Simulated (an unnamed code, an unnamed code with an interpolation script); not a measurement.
# Settings in Wannier-interpolated G0W0: Cs2GeF6 (Fm-3m), part 2 of 2

Aim: vary the Wannier model and the GW settings for Cs2GeF6 (Fm-3m) and see what the interpolated bands lose.

unnamed code; maximally localised Wannier functions, LDA, plane waves, PAW; PAW set soft_1. Known limits of the many-body steps: not at the basis limit; no spin-orbit coupling; coarse k mesh.

So far. Step 3 (Wannier model on 4×4×4): Near the gap the model misses directly solved bands by 5.3 meV r.m.s. and by 83 meV at most in the window tested. This tests the starting bands, not the corrections carried with them. Step 5 (G0W0: 4×4×4 mesh, 757 empty bands, screening to 150 eV …): The G0W0 gap on the mesh is 10.352 eV.

The database entry behind the starting cell is an old determination (1927), so it need not match the best structure at ambient conditions.

### 6. G0W0: 2×2×2 mesh, 757 empty bands, screening to 150 eV, PAW set soft_1 files

Level of this step: G0W0 on LDA, plane waves, PAW; PAW set soft_1 (unnamed code).

input.yaml reads:

```yaml
crystal:
  lattice:
    - [0.0, 4.495, 4.495]
    - [4.495, 0.0, 4.495]
    - [4.495, 4.495, 0.0]
  atoms:
    - { symbol: Cs, position: [0.25, 0.25, 0.25] }
    - { symbol: Cs, position: [0.75, 0.75, 0.75] }
    - { symbol: Ge, position: [0.0, 0.0, 0.0] }
    - { symbol: F, position: [0.8, 0.2, 0.2] }
    - { symbol: F, position: [0.2, 0.8, 0.2] }
    - { symbol: F, position: [0.2, 0.8, 0.8] }
    - { symbol: F, position: [0.8, 0.2, 0.8] }
    - { symbol: F, position: [0.2, 0.2, 0.8] }
    - { symbol: F, position: [0.8, 0.8, 0.2] }
kpoints:
  mp_grid: { grid: [2, 2, 2] }
hamiltonian:
  xc: lda
  pseudopotentials: { kind: paw, paw: { folder: soft_1 }, xc_functional: pbe }
scf:
  occupations: { method: fixed }
gw:
  n_empty_bands: 757
  ecut_chi: 150.0
  qp_bands: [v23, c2]
  screening: { model: contour_deformation }
```

Command:

```console
$ dft run input.yaml --threads 2 --pin off --max-ram 92160MiB --backend cuda --events-out ev --progress --plain --runs-dir out --devices 1 --max-vram 13GiB
```

Numbers of over 12 decimals in the logs are rounded to 6 here.

The log of the run:

```text
GPUs: using 1 of 1 available (devices: 1).
[...]
GPU FFT provider: cuFFT
GPU libraries: cuBLAS 13.8.2, cuFFT 12.4.0, cuSOLVER 12.3.4
Crystal: 9 atoms, lattice volume = 181.643 Å³
Basis set: ecut = 420 eV, 3527 PW (Γ)
Bands: 46, of which v1, the nominal top of the filled ones, is band 37 counted from 1 (36 counted from 0)
Symmetry: 48 space group operations
[...]
k-points: 3 of 8
[...]
0    22     -2.4945   -27.2320     4.0716   -20.9193  0.8044    -4.7934    -4.7357  root
[...]
2    36      0.3315   -31.6547     5.6186   -23.8233  0.7898    -1.9349    -1.8813  root
     2    37      0.3888   -32.0289     5.7165   -24.1052  0.7883    -1.8719    -1.8184  root
     2    38      8.3289   -15.8370    -3.5279   -22.0549  0.8420    11.0627    11.0188  root
     2    39      9.2807    -6.3663    -3.0979   -11.2149  0.8771    11.0484    11.0313  root
[key lines of the parts left out:]
SCF converged after 10 iterations
Free energy (F): -19996.711952 eV
Fermi energy:    0.396009 eV
```

Wall time 20 s (1 × NVIDIA H100 80GB HBM3 (shared by 6 runs) with 2 threads of AMD EPYC 7R13 (Zen 3), shared host); peak memory 1.6 GiB.

The G0W0 gap on the mesh is 10.374 eV.

### 7. G0W0: 4×4×4 mesh, 352 empty bands, screening to 90 eV, PAW set soft_1 files

Changes to input.yaml since step 6:

```diff
@@ -16,3 +16,3 @@
 kpoints:
-  mp_grid: { grid: [2, 2, 2] }
+  mp_grid: { grid: [4, 4, 4] }
 hamiltonian:
@@ -23,4 +23,4 @@
 gw:
-  n_empty_bands: 757
-  ecut_chi: 150.0
+  n_empty_bands: 352
+  ecut_chi: 90
   qp_bands: [v23, c2]
```

The log of the run:

```text
GPUs: using 1 of 1 available (devices: 1).
[...]
GPU FFT provider: cuFFT
GPU libraries: cuBLAS 13.8.2, cuFFT 12.4.0, cuSOLVER 12.3.4
Crystal: 9 atoms, lattice volume = 181.643 Å³
Basis set: ecut = 420 eV, 3527 PW (Γ)
Bands: 46, of which v1, the nominal top of the filled ones, is band 37 counted from 1 (36 counted from 0)
Symmetry: 48 space group operations
[...]
k-points: 8 of 64
[...]
0    22     -2.4966   -27.1939     4.2064   -20.9164  0.8077    -4.6161    -4.5677  root
[...]
7    36      0.3612   -31.8112     5.7512   -23.9705  0.7931    -1.7761    -1.7282  root
     7    37      0.3612   -31.8112     5.7512   -23.9705  0.7931    -1.7761    -1.7282  root
     7    38      8.3490   -16.0730    -3.2394   -22.3049  0.8465    11.3976    11.3415  root
     7    39      9.5115    -4.6214    -2.7973    -8.9249  0.8874    11.0303    11.0177  root
[key lines of the parts left out:]
SCF converged after 10 iterations
Free energy (F): -19996.721431 eV
Fermi energy:    0.392721 eV
```

Wall time 31 s (1 × NVIDIA H100 80GB HBM3 (shared by 6 runs) with 2 threads); peak memory 1.4 GiB.

The G0W0 gap on the mesh is 10.355 eV.

### 8. G0W0: 4×4×4 mesh, 757 empty bands, screening to 150 eV, plasmon pole, PAW set soft_1 files

Changes to input.yaml since step 7:

```diff
@@ -23,5 +23,5 @@
 gw:
-  n_empty_bands: 352
-  ecut_chi: 90
+  n_empty_bands: 757
+  ecut_chi: 150.0
   qp_bands: [v23, c2]
-  screening: { model: contour_deformation }
+  screening: { model: godby_needs }
```

The log of the run:

```text
GPUs: using 1 of 1 available (devices: 1).
[...]
GPU FFT provider: cuFFT
GPU libraries: cuBLAS 13.8.2, cuFFT 12.4.0, cuSOLVER 12.3.4
Crystal: 9 atoms, lattice volume = 181.643 Å³
Basis set: ecut = 420 eV, 3527 PW (Γ)
Bands: 46, of which v1, the nominal top of the filled ones, is band 37 counted from 1 (36 counted from 0)
Symmetry: 48 space group operations
[...]
k-points: 8 of 64
[...]
7    25     -1.4245   -29.4650     5.5745   -21.5588  0.8196    -3.8646    -3.7561  root ?
[...]
7    36      0.3612   -31.8112     5.6904   -23.9705  0.8000    -1.8195    -1.7890  root
     7    37      0.3612   -31.8112     5.6904   -23.9705  0.8000    -1.8195    -1.7890  root
     7    38      8.3490   -16.0730    -3.4015   -22.3049  0.8460    11.2078    11.1794  root
     7    39      9.5115    -4.6214    -2.8269    -8.9249  0.8925    10.9959    10.9880  root
[key lines of the parts left out:]
SCF converged after 10 iterations
Free energy (F): -19996.721431 eV
Fermi energy:    0.392721 eV
```

Run time: 3.1 min. Hardware: 1 × NVIDIA H100 80GB HBM3 (shared by 6 runs) with 2 threads; peak memory 5.7 GiB; 5.2 min of CPU time.

The G0W0 gap on the mesh is 10.354 eV.

### 9. Interpolated results

Times are wall times on 1 × NVIDIA H100 80GB HBM3 (shared by 6 runs) with 2 threads of AMD EPYC 7R13 (Zen 3), shared host, good to a factor of about two.

```
GW mesh  empty bands  cutoff (eV)            frequency  gap on mesh (eV)  gap over zone (eV)  direct gap (eV)  valence width (eV)  GW time
  4×4×4          757          150  contour deformation            10.352              10.352           10.352               4.646     59 s
  2×2×2          757          150  contour deformation            10.374              10.376           10.376               4.636     20 s
  4×4×4          352           90  contour deformation            10.355              10.355           10.355               4.572     31 s
  4×4×4          757          150         plasmon pole            10.354              10.354           10.354               4.756  3.1 min
```

### 10. What came out

```json
{
  "4×4×4 mesh, 757 empty bands, screening to 150 eV, PAW set soft_1 files": "10.35 eV",
  "2×2×2 mesh, 757 empty bands, screening to 150 eV, PAW set soft_1 files": "10.38 eV",
  "4×4×4 mesh, 352 empty bands, screening to 90 eV, PAW set soft_1 files": "10.36 eV",
  "4×4×4 mesh, 757 empty bands, screening to 150 eV, plasmon pole, PAW set soft_1 files": "10.35 eV"
}
```

**Reading.** The largest change, +0.02 eV in the gap over the zone, comes with 2×2×2 mesh, 757 empty bands, screening to 150 eV, PAW set soft_1 files. The first run is a reference, not a converged one, and where a row moves several settings no single cause can be named. Rows on another GW mesh add that mesh's corrections to the bands of the one model. Coarser Wannier mesh (4×4×4): the miss near the gap goes from 1 (the model on 8×8×8) to 5 meV and the total spread from 54.9 to 50.9 Å². With 2×2×2 mesh, 757 empty bands, screening to 150 eV, PAW set soft_1 files the gap over the zone moves by +0.02 eV and that on the mesh by +0.02 eV. With 4×4×4 mesh, 352 empty bands, screening to 90 eV, PAW set soft_1 files the gap over the zone moves by +0.003 eV and that on the mesh by +0.003 eV. With 4×4×4 mesh, 757 empty bands, screening to 150 eV, plasmon pole, PAW set soft_1 files the gap over the zone moves by +0.002 eV and that on the mesh by +0.001 eV. Gaps over the zone and on the mesh differ where an edge lies off the mesh, or where a GW run starts from another density: the starting gap over the zone is 6.313 eV, on the GW meshes it is 6.313 eV and 6.311 eV. The many-body steps are scalar-relativistic: spin-orbit coupling is not in them.

[Paths, hosts, dates, memory and timing lines, banners, echoed tables and standing remarks are left out of the program output.]

[Logs are printed without paths, hosts, clocks, repeated set-up lines and the standing remarks that a program may print on its own settings, such as how far it seeks lower states.]

[Runs of the session that timed out or met a known fault of the program may be left out.]

[Hosts, paths, dates, database ids (printed as entryN), source tags and the programs' standing remarks are cut or masked in the printed files.]
